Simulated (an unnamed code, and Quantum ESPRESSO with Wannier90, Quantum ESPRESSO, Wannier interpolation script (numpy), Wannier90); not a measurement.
## Do two codes agree on the Hall response of OsRu?

The same cell of OsRu goes through two programs. Which numbers are robust?

Calculated with the unnamed code, and Quantum ESPRESSO with Wannier90; PBE, plane waves, spinors with spin–orbit coupling; Wannier interpolation.

Report form: the programs' logs are mostly left out.

## Step 1: The structure

It takes space group P-6m2 (No. 187, hexagonal). The conventional cell has a = 2.727 Å, b = 2.727 Å, c = 4.300 Å, α = 90.00°, β = 90.00°, γ = 120.00°. Nearest to Ru lie 6 Os at 2.66 Å and 6 Ru at 2.73 Å. Nearest to Os lie 6 Ru at 2.66 Å and 6 Os at 2.73 Å. Farther neighbours are not listed.

The cell is taken from the Materials Project. The cell comes from a database of computed structures and need not be a phase that has been made.

## Step 2: The state with spin–orbit coupling, the unnamed code

A spin Hall current needs spin–orbit coupling here, so the states are spinors from the start. The run fixes the density and the energy scale for the windows of the Wannier step. A path through the zone is solved too, as a test for the model.

The input, input.yaml:

```yaml
crystal:
  lattice:
    - [2.7270104592, 0.0, 0.0]
    - [-1.3635052296, 2.3616603341, 0.0]
    - [0.0, 0.0, 4.30032006]
  atoms:
    - { symbol: Ru, position: [0.33333333, 0.66666667, 0.0] }
    - { symbol: Os, position: [0.66666667, 0.33333333, 0.5] }
kpoints:
  mp_grid: { grid: [9, 9, 5] }
  band_path:
    path:
      - [0.0, 0.0, 0.0]
      - [0.5, 0.0, 0.0]
      - [0.3333333333, 0.3333333333, 0.0]
      - [0.0, 0.0, 0.0]
      - [0.0, 0.0, 0.5]
      - [0.5, 0.0, 0.5]
    npoints: 15
scf:
  occupations: { method: fermi_dirac, width: 0.05 }
  n_extra_bands: 22
  max_iter: 120
  mixing: { preconditioner: resta }
  convergence: { dr2_threshold: 1.0e-08 }
hamiltonian:
  xc: pbe
  pseudopotentials: { kind: nc_fr }
magnetization:
  noncollinear: true
  spin_orbit: true
basis:
  ecutwfc: 910.0
output:
  write_bands: true
  eigenvalues: true
checkpoint:
  write: ck
```

Launch:

```sh
> dft run input.yaml --threads 2 --pin off --max-ram 6144MiB --backend cpu --events-out ev --progress --plain --runs-dir out
```

Elapsed: 32 s, on 2 threads of Arm Neoverse V2, shared host; peak memory 0.55 GiB; 64 s of CPU time.

Numbers from this step:

| Property | Result |
| --- | --- |
| Fermi energy | 24.96 eV |

The run, held to time reversal, converged; its Fermi energy lies at 24.96 eV on this program's zero.

The cutoff lies under the one recommended for these potentials, to save time; total energies need not be converged at it.

## Step 3: The Wannier set

Hall sums need up to millions of k-points, far too many to solve directly. Wannier functions carry the Hamiltonian from a coarse mesh to any point. States in the frozen window are kept exactly on the mesh, and the wide outer window gives the s and p orbitals states to project on.

Trial orbitals: Ru 5s, Ru 5p, Ru 4d, Os 6s, Os 6p and Os 5d (36 spinor functions). The windows are counted from the Fermi energy of the run before: outer to 43.1 eV above it, frozen to 3.0 eV.

input.yaml, the sections that differ from step 2:

```yaml
kpoints:
  mp_grid: { grid: [9, 9, 5] }
checkpoint:
  read: ck
  post_process_only: true
output:
  wannier:
    kmesh: [6, 6, 3]
    projections:
      - { species: Ru, l: s, shell: 5 }
      - { species: Ru, l: p, shell: 5 }
      - { species: Ru, l: d, shell: 4 }
      - { species: Os, l: s, shell: 6 }
      - { species: Os, l: p, shell: 6 }
      - { species: Os, l: d, shell: 5 }
    seedname: w
    disentanglement: { window: [14.99, 68.11], frozen_window: [14.99, 27.96] }
# crystal, scf, hamiltonian, magnetization, basis: as in step 2
```

Elapsed: 78 s, on 2 threads; peak memory 1.3 GiB.

The run warns that some states missed the solver's threshold; the test on the path below shows whether that reached the model.

The run wrote the overlaps, projections and energies for the next step.

## Step 4: Berry-phase sums

Now the model is summed over the zone. Several meshes show the convergence; the finer ones use the symmetry of the state to skip equivalent points.

A script picks the subspace from the projections, lowers the spread by a short descent, and takes spin and orbital operators from the orthonormalised projections. Pairs of states closer than 0.02 eV are damped in the spin and orbital sums (the key broadening serves the optics alone). Meshes are rounded to multiples of the Wannier mesh, and the results are averaged over the point group, which imposes its zeros and equalities. The tops of the windows are set anew from the energies on the Wannier mesh. 

The input, berry.in:

```
seed = w
model = projections
fermi_energy = 24.96276
temperature = 300
threads = 2
electrons = 16
meshes = 24 24 12  54 54 27  78 78 39
reduce_mesh = true
outer_window = 14.99 67.99
frozen_window = 14.99 27.96
subspace_iterations = 15
spread_steps = 150
start = atomic
broadening = 0.2
plane = -0.0 -0.5 -0.5  0 1 0  0 0 1
plane_points = 61
node_window = 0.2
node_mesh = 14
bands_file = bands.tsv
path = 0 0 0  0.5 0 0  0.33333333 0.33333333 0  0 0 0  0 0 0.5  0.5 0 0.5
check_window = 1.5
```

Launch:

```sh
> python berry.py berry.in
```

Run time: 81 s. Hardware: 2 threads; peak memory 0.55 GiB.

Counting electrons on the dense mesh moves the Fermi energy by -72 meV from the typed one; the mesh and smearing of the self-consistent run and the miss of the model all enter. All sums of the script use the moved value.

The model follows the run's bands within 1.5 eV of the Fermi energy to 23 meV r.m.s. and 194 meV at worst, inside the 50 and 400 meV that were set as limits.

On the meshes from coarse to fine the spin Hall component z:xy at 300 K reads -188, -110 and -142 (hbar/e) S/cm. The last step changes it by about 22 %, so the sum is not converged.

T = 300 K, mesh [78, 78, 39]. Spin Hall conductivity against shift of the Fermi energy, zero at the neutral filling; values in (hbar/e) S/cm:

```
shift of the Fermi energy (eV)   z:xy   x:yz   y:zx
                         -1.50   -522    228  -1025
                         -1.40   -479    301   -833
                         -1.35   -458    361   -772
                         -1.25   -424    547   -657
                         -1.20   -424    625   -704
                         -1.10   -365    842   -812
                         -1.00   -370   1000   -682
                         -0.95   -420    882   -679
                         -0.85   -492    672   -772
                         -0.75   -482    501   -528
                         -0.70   -470    401   -487
                         -0.60   -445    174   -367
                         -0.55   -426   75.1   -443
                         -0.45   -399   -8.7   -444
                         -0.35   -357  -93.4   -410
                         -0.30   -330   -108   -370
                         -0.20   -263  -46.2   -420
                         -0.10   -188   54.2   -279
                         -0.05   -160    141   -285
                          0.00   -142    215   -302
                          0.05   -119    180   -210
                          0.10   -103    193   -116
                          0.20  -78.7    205   -173
                          0.30  -50.6    190     22
                          0.35  -43.6    127   26.6
                          0.45  -14.8  -38.1   -130
                          0.55   76.8   -264  -53.9
                          0.60   90.9   -315  -97.2
                          0.70    170   -490   -469
                          0.75    194   -632   -666
                          0.85    194  -1104   -902
                          0.95    263  -1506   -821
                          1.00    308  -1773   -667
                          1.10    486  -1788   -331
                          1.20    744  -1870   -121
                          1.25    833  -1975  -88.9
                          1.35   1060  -1442   -166
                          1.40   1229  -1169   -265
                          1.50   1507   -479   -165
```

## Step 5: The state with spin–orbit coupling, Quantum ESPRESSO

The second program starts from the same cell.

The input, scf.in:

```
&control
  calculation = 'scf', prefix = 'w', outdir = './tmp', pseudo_dir = './pseudo'
/
&system
  ibrav = 0, nat = 2, ntyp = 2
  ecutwfc = 71
  occupations = 'smearing', smearing = 'fd', degauss = 0.003675
  nbnd = 55
  noncolin = .true., lspinorb = .true.
/
&electrons
  conv_thr = 1e-09, mixing_beta = 0.1, mixing_mode = 'TF', electron_maxstep = 100
/
CELL_PARAMETERS angstrom
 2.72701046 0.00000000 0.00000000
 -1.36350523 2.36166033 0.00000000
 0.00000000 0.00000000 4.30032006
ATOMIC_SPECIES
 Ru 1.0 Ru.upf
 Os 1.0 Os.upf
ATOMIC_POSITIONS crystal
 Ru 0.33333333 0.66666667 0.00000000
 Os 0.66666667 0.33333333 0.50000000
K_POINTS automatic
 9 9 5 0 0 0
```

Launch:

```sh
> OMP_NUM_THREADS=1 mpirun -n 2 pw.x -nk 2 -in scf.in > scf.out
```

This step gave:

| Quantity | Value |
| --- | --- |
| Fermi energy | 24.96 eV |

The run, held to time reversal, converged; its Fermi energy lies at 24.96 eV on this program's zero.

## Step 6: Non-self-consistent run

This interface needs every point of a uniform mesh, without symmetry, and many empty states for the outer window.

The input, nscf.in:

```
&control
  calculation = 'nscf', prefix = 'w', outdir = './tmp', pseudo_dir = './pseudo', verbosity = 'low'
/
&system
  ibrav = 0, nat = 2, ntyp = 2
  ecutwfc = 71
  occupations = 'smearing', smearing = 'fd', degauss = 0.003675
  nbnd = 90
  noncolin = .true., lspinorb = .true.
  nosym = .true., noinv = .true.
/
&electrons
  conv_thr = 1e-09, mixing_beta = 0.1, mixing_mode = 'TF', electron_maxstep = 100, diago_full_acc = .true.
/
CELL_PARAMETERS angstrom
 2.72701046 0.00000000 0.00000000
 -1.36350523 2.36166033 0.00000000
 0.00000000 0.00000000 4.30032006
ATOMIC_SPECIES
 Ru 1.0 Ru.upf
 Os 1.0 Os.upf
ATOMIC_POSITIONS crystal
 Ru 0.33333333 0.66666667 0.00000000
 Os 0.66666667 0.33333333 0.50000000
K_POINTS crystal
108
 0.0000000000 0.0000000000 0.0000000000 0.00925926
 0.0000000000 0.0000000000 0.3333333333 0.00925926
 0.0000000000 0.0000000000 0.6666666667 0.00925926
 ... (the rest of the uniform mesh)
```

Launch:

```sh
> OMP_NUM_THREADS=1 mpirun -n 2 pw.x -nk 2 -in nscf.in > nscf.out
```

## Step 7: The interface to Wannier90

Overlaps between neighbouring points give spreads and the position operator; the spin matrices serve the spin current.

The input, pw2wan.in:

```
&inputpp
  outdir = './tmp', prefix = 'w', seedname = 'w'
  write_mmn = .true., write_amn = .true., write_spn = .true., spn_formatted = .true.
/
```

Launch:

```sh
> OMP_NUM_THREADS=1 mpirun -n 2 pw2wannier90.x -in pw2wan.in > pw2wannier90.out
```

## Step 8: Wannier90

The subspace is chosen for smoothness across the zone with the frozen states kept; with no localisation steps the functions are the projections of the trial orbitals on that subspace.

The input, w.win:

```
num_wann = 36
num_bands = 74
exclude_bands = 1-16
dis_win_max = 69.71
dis_froz_max = 27.96
dis_num_iter = 40
dis_conv_tol = 1e-7
dis_mix_ratio = 0.8
num_iter = 0
conv_tol = 1e-6
conv_window = 4
num_print_cycles = 50
guiding_centres = true
spinors = true
spn_formatted = true
write_u_matrices = true
begin projections
f=0.333333,0.666667,0.000000:s;p;d
f=0.666667,0.333333,0.500000:s;p;d
end projections
begin unit_cell_cart
ang
 2.72701046 0.00000000 0.00000000
 -1.36350523 2.36166033 0.00000000
 0.00000000 0.00000000 4.30032006
end unit_cell_cart
begin atoms_frac
Ru 0.33333333 0.66666667 0.00000000
Os 0.66666667 0.33333333 0.50000000
end atoms_frac
mp_grid = 6 6 3
begin kpoints
 0.0000000000 0.0000000000 0.0000000000
 0.0000000000 0.0000000000 0.3333333333
 0.0000000000 0.0000000000 0.6666666667
 ... (the rest of the uniform mesh)
end kpoints
```

Launch:

```sh
> OMP_NUM_THREADS=1 mpirun -n 2 wannier90.x w > wannier90.out
```

Wannier90's subspace iteration was stopped at its cap, which is common practice; the check of the interpolation is the first test of the model.

Read from the output:

```yaml
gauge_invariant_spread: 29.42 Å²
diagonal_spread: 0.03421 Å²
off_diagonal_spread: 21.07 Å²
total_spread: 50.52 Å²
```

Interpolated by postw90 (geninterp) along a path through the zone, the model misses the run's bands near the Fermi energy by 30 meV r.m.s. (214 meV at most).

## Step 9: Berry-phase sums

The same sums are made on Wannier90's model.

A script takes Wannier90's subspace and gauge as they are, with no iterations of its own, and reads the exact spin matrices. Pairs of states closer than 0.02 eV are damped in the spin and orbital sums (the key broadening serves the optics alone). Meshes are rounded to multiples of the Wannier mesh, and the results are averaged over the point group, which imposes its zeros and equalities. 

The input, berry.in:

```
seed = w
model = wannier90
reduce_mesh = true
fermi_energy = 24.96330
temperature = 300
threads = 2
electrons = 16
meshes = 24 24 12  54 54 27  78 78 39
outer_window = 14.94 69.71
frozen_window = 14.94 27.96
broadening = 0.2
plane = -0.5 -0.0 -0.5  1 0 0  0 0 1
plane_points = 61
node_window = 0.2
node_mesh = 14
```

Launch:

```sh
> python berry.py berry.in
```

It took 56 s on 2 threads; peak memory 0.49 GiB.

Counting electrons on the dense mesh moves the Fermi energy by -78 meV from the typed one; the mesh and smearing of the self-consistent run and the miss of the model all enter. All sums of the script use the moved value.

The model follows the run's bands within 1.5 eV of the Fermi energy to 30 meV r.m.s. and 214 meV at worst, inside the 50 and 400 meV that were set as limits.

On the meshes from coarse to fine the spin Hall component z:xy at 300 K reads -213, -122 and -161 (hbar/e) S/cm. The last step changes it by about 24 %, so the sum is not converged.

## Step 10: The two chains compared

Potentials: norm-conserving in the unnamed code, norm-conserving in Quantum ESPRESSO (the same PseudoDojo files). Cutoffs 910 and 966 eV, self-consistent meshes 9×9×5 and 9×9×5, smearing 0.05 and 0.05 eV.

| quantity | unnamed code | Quantum ESPRESSO |
| --- | --- | --- |
| spin Hall conductivity ((hbar/e) S/cm) | -142 | -161 |
| miss along the path near the Fermi energy, r.m.s. (eV) | 0.02309 | 0.0298 |

The runs together, line x:yz. The spin Hall conductivity, x:yz by shift of the Fermi energy, zero at the neutral filling; values in (hbar/e) S/cm:

| shift of the Fermi energy (eV) | unnamed code | Quantum ESPRESSO |
| --- | --- | --- |
| -1.50 | 228 | 86.6 |
| -1.40 | 301 | 261 |
| -1.30 | 447 | 439 |
| -1.20 | 625 | 580 |
| -1.10 | 842 | 761 |
| -1.00 | 1000 | 860 |
| -0.90 | 746 | 849 |
| -0.80 | 581 | 641 |
| -0.65 | 274 | 238 |
| -0.55 | 75.1 | 91.4 |
| -0.45 | -8.7 | 32.1 |
| -0.35 | -93.4 | -55.2 |
| -0.25 | -127 | -95.7 |
| -0.15 | 25 | 37.3 |
| -0.05 | 141 | 115 |
| 0.00 | 215 | 159 |
| 0.05 | 180 | 99.1 |
| 0.15 | 263 | 194 |
| 0.25 | 143 | 57.6 |
| 0.35 | 127 | 19.5 |
| 0.45 | -38.1 | -134 |
| 0.55 | -264 | -352 |
| 0.65 | -317 | -387 |
| 0.80 | -843 | -896 |
| 0.90 | -1282 | -1392 |
| 1.00 | -1773 | -1843 |
| 1.10 | -1788 | -1908 |
| 1.20 | -1870 | -1846 |
| 1.30 | -1772 | -1826 |
| 1.40 | -1169 | -1140 |
| 1.50 | -479 | -452 |

## Step 11: Outcome

* spin Hall conductivity, the unnamed code: -142 (hbar/e) S/cm
* spin Hall conductivity, Quantum ESPRESSO: -161 (hbar/e) S/cm

In words: The spin Hall conductivities, -142 and -161, differ by 12 % of the larger, which lies inside the last mesh step of the sums (39), so no difference between the programs is shown. In doubt for the unnamed code: the spin Hall value (not converged in the mesh; on the coarsest mesh the averaging over the point group removed a part that isn't small against it). In doubt for Quantum ESPRESSO: the spin Hall value (not converged in the mesh). Over the scan the two curves (x:yz) lie furthest apart at a shift of -1.50 eV (228 against 86.6), which is 7.2 % of the larger curve's peak. Both models are summed by one script on like meshes, so this tests the states and the Wannier functions, not the sum. The spin operators differ too: projected for the unnamed code, exact for Quantum ESPRESSO. Only the intrinsic part is computed; wherever there are carriers, scattering adds side-jump and skew parts of either sign. The cell comes from a database of computed structures and need not be a phase that has been made.

[Logs and program files are shortened in this print: banners, set-up blocks, solver, clock and traceback lines can be left out without a mark of their own.]

[Logs are printed without paths, hosts, clocks, repeated set-up lines and the standing remarks that a program may print on its own settings, such as how far it seeks lower states.]

[Hosts, paths, dates, database ids (printed as entryN), source tags and the programs' standing remarks are cut or masked in the printed files.]

[Where a cell is said to come from a database of computed structures, the database is the Materials Project.]

[Lattice constants of own cells that a recipe calls measured were typed without a cited source.]

[This study's Quantum ESPRESSO runs used version 7.5.]
